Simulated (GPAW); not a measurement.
# HgS (Cinnabar): G0W0 with GPAW, start to end

Aim: the G0W0 gap of HgS (Cinnabar) on PBE, step by step.

Calculated with GPAW 26.7.0; PBE and many-body steps on it, plane waves.

Report form: the programs' logs are mostly left out.

### Step 1. The structure

It takes space group P3_221 (No. 154, trigonal). Conventional cell: a = 4.145 Å, b = 4.145 Å, c = 9.496 Å, α = 90.00°, β = 90.00°, γ = 120.00°. Hg has 2 S at 2.37 Å nearest. Nearest to S lie 2 Hg at 2.37 Å. Farther neighbours and most contacts between anions are not listed.

The cell and positions come from the Crystallography Open Database and are kept as given unless a step says otherwise. Spin-orbit coupling is left out unless a step names it.

### Step 2. Ground state

This step: GPAW 26.7.0; DFT, PBE, plane waves, PAW.

The ground-state density comes first.

The input, run.py:

```python
import json
import numpy as np
from gpaw.mpi import world
from ase import Atoms
from gpaw import GPAW, PW, FermiDirac

atoms = Atoms(['Hg', 'Hg', 'Hg', 'S', 'S', 'S'],
    cell=[[4.1450000000, 0.0000000000, 0.0000000000],
      [-2.0725000000, 3.5896752987, 0.0000000000],
      [0.0000000000, 0.0000000000, 9.4960000000]],
    scaled_positions=[[0.7198000000, 0.0000000000, 0.6666666667],
      [0.0000000000, 0.7198000000, 0.3333333333],
      [0.2802000000, 0.2802000000, 0.0000000000],
      [0.4889000000, 0.0000000000, 0.1666666667],
      [0.0000000000, 0.4889000000, 0.8333333333],
      [0.5111000000, 0.5111000000, 0.5000000000]],
    pbc=(True, True, True))
calc = GPAW(mode=PW(450),
    xc='PBE',
    kpts={'size': (6, 6, 4), 'gamma': True},
    occupations=FermiDirac(0.001),
    nbands=-9,
    convergence={'density': 1e-6, 'bands': -3},
    maxiter=100,
    txt='gs.txt')
atoms.calc = calc
res = {'energy': atoms.get_potential_energy()}
kpts = calc.get_ibz_k_points()
res['kpts'] = kpts
res['eigenvalues'] = [calc.get_eigenvalues(kpt=k) for k in range(len(kpts))]
res['n_electrons'] = calc.get_number_of_electrons()
calc.write('gs.gpw')

if world.rank == 0:
    with open('result.json', 'w') as f:
        json.dump(res, f, default=lambda x: x.tolist())
```

On the command line:

```sh
mpirun -n 4 gpaw python run.py
```

It took 35 s on 4 MPI ranks of Intel Xeon Platinum 8375C at 2.90GHz (Ice Lake), shared host; peak memory 0.9 GiB; 2.3 min of CPU time.

Numbers from this step:

```
total energy               : -15.78 eV
gap                        : 1.436 eV
k of the valence top       : 0, 0, 0.25
k of the conduction bottom : 0, 0, 0
least direct gap           : 1.470 eV
```

The gap is indirect, with the least direct gap 0.03 eV higher.

### Step 3. Empty states on the mesh, 3×3×2 mesh, 330 bands

The sums over transitions need many empty states on a uniform mesh; this step solves for them.

The input, run.py:

```python
import json
import numpy as np
from gpaw.mpi import world
from gpaw import GPAW

calc = GPAW('gs.gpw').fixed_density(kpts={'size': (3, 3, 2), 'gamma': True},
    parallel={'domain': 1, 'band': 1},
    txt='nscf.txt')
calc.diagonalize_full_hamiltonian(nbands=330)
calc.write('full.gpw', mode='all')
res = {}
kpts = calc.get_ibz_k_points()
res['kpts'] = kpts
res['eigenvalues'] = [calc.get_eigenvalues(kpt=k) for k in range(len(kpts))]
res['n_electrons'] = calc.get_number_of_electrons()

if world.rank == 0:
    with open('result.json', 'w') as f:
        json.dump(res, f, default=lambda x: x.tolist())
```

On the command line:

```sh
mpirun -n 4 gpaw python run.py
```

Wall time 45 s (4 MPI ranks); peak memory 3.8 GiB.

Numbers from this step:

```
gap                                                           : 1.470 eV
k of the valence top                                          : 0, 0, 0
k of the conduction bottom                                    : 0, 0, 0
least direct gap                                              : 1.470 eV
k points computed                                             : 8
lowest point of the top converged band, above the valence top : 86.2989 eV
```

On this mesh the gap is 1.470 eV. The earlier step found 1.436 eV, so this mesh misses an edge.

### Step 4. Screening and self-energy, 3×3×2 mesh, 149 bands, screening to 60 eV

G0W0 replaces the xc potential by the self-energy, built once from these orbitals. Only a window of levels is corrected, while the sums run over the empty bands that the input names.

This step: G0W0 on PBE, plane waves, PAW.

The input, run.py:

```python
import json
import numpy as np
from gpaw.mpi import world
from gpaw.response.g0w0 import G0W0

gw = G0W0('full.gpw',
    filename='gw',
    kpts=[0],
    bands=(34, 38),
    ecut=60,
    nbands=149,
    integrate_gamma='WS',
    ppa=True)
gw.calculate()
res = {mode: {k: v for k, v in r.items() if k != 'sigma_eskwn'}
       for mode, r in gw.all_results.items()}

if world.rank == 0:
    with open('result.json', 'w') as f:
        json.dump(res, f, default=lambda x: x.tolist())
```

On the command line:

```sh
mpirun -n 4 gpaw python run.py
```

Run time: 45 s. Hardware: 4 MPI ranks; peak memory 1.6 GiB; 3 min of CPU time.

Numbers from this step:

| Item | Value |
| --- | --- |
| G0W0 gap on the points computed | 2.318 eV |
| least direct G0W0 gap on the computed points | 2.318 eV |
| Z at the valence top | 0.7840 |
| Z at the conduction bottom | 0.8020 |
| starting gap on the mesh | 1.470 eV |
| k of the valence top | 0, 0, 0 |
| k of the conduction bottom | 0, 0, 0 |

The gap on the mesh goes from 1.47 eV to 2.32 eV, a correction of +0.85 eV. The start differs from the 1.44 eV found before because the two sample other k points.

Limits: finite bands, cutoff and mesh; no spin-orbit coupling; coarse k mesh. v1 is the top filled band, c1 the lowest empty one. The levels before and after the correction (eV, zero at the valence-band top of each column):

|  | conduction bottom | valence top |
| --- | --- | --- |
| Kohn-Sham | 1.47 | 0.00 |
| G0W0 | 2.32 | 0.00 |

|  | level | energy (eV) |
| --- | --- | --- |
| Kohn-Sham | Γ v2-v1 | 0.000 |
| Kohn-Sham | Γ c1 | 1.470 |
| Kohn-Sham | Γ c2 | 3.403 |
| G0W0 | Γ v2-v1 | 0.000 |
| G0W0 | Γ c1 | 2.318 |
| G0W0 | Γ c2 | 4.107 |

### Step 5. Where the time went

Times are wall times on 4 MPI ranks of Intel Xeon Platinum 8375C at 2.90GHz (Ice Lake), shared host, good to a factor of about two.

| step | time | share | memory (GiB) |
| --- | --- | --- | --- |
| ground state | 35 s | 28 % | 0.9 |
| empty states on the mesh | 45 s | 36 % | 3.8 |
| screening and self-energy | 45 s | 36 % | 1.6 |

### Step 6. Summary of results

```
PBE gap                              : 1.44 eV, indirect (only 34 meV under the direct gap)
G0W0 gap on the mesh                 : 2.32 eV
G0W0 gap over the zone (rigid shift) : 2.28 eV
GW settings                          : 3×3×2 mesh, 149 bands, screening to 60 eV, Godby-Needs plasmon pole
known limits                         : not at the basis limit; no spin-orbit coupling; coarse k mesh
```

What this shows: G0W0 moves the gap on the mesh from 1.47 eV to 2.32 eV (+0.85 eV), with Z of 0.78 and 0.80 at the edges. The mesh misses the band edges by 0.03 eV in all; a rigid shift gives 2.28 eV for the zone. Only 1 of the mesh's irreducible points was corrected, so a valley elsewhere could overtake. Bands and cutoff are finite, so the gap is not at the basis limit. The miss can reach some tenths of an eV and take either sign; the mesh is an error of its own. These stock PAW sets were not made for GW. In the G0W0 run levels were corrected at 1 k point alone, so a gap called «on the mesh» is the least over those, and an edge elsewhere would be missed. The 3×3×2 mesh is coarse for this cell, which bears on the long-range parts of exchange and screening. The many-body steps are scalar-relativistic: spin-orbit coupling is not in them.

[Paths, hosts, dates, memory and timing lines, banners, echoed tables and standing remarks are left out of the program output.]

[Logs are printed without paths, hosts, clocks, repeated set-up lines and the standing remarks that a program may print on its own settings, such as how far it seeks lower states.]

[Runs of the session that timed out or met a known fault of the program may be left out.]

[Hosts, paths, dates, database ids (printed as entryN), source tags and the programs' standing remarks are cut or masked in the printed files.]
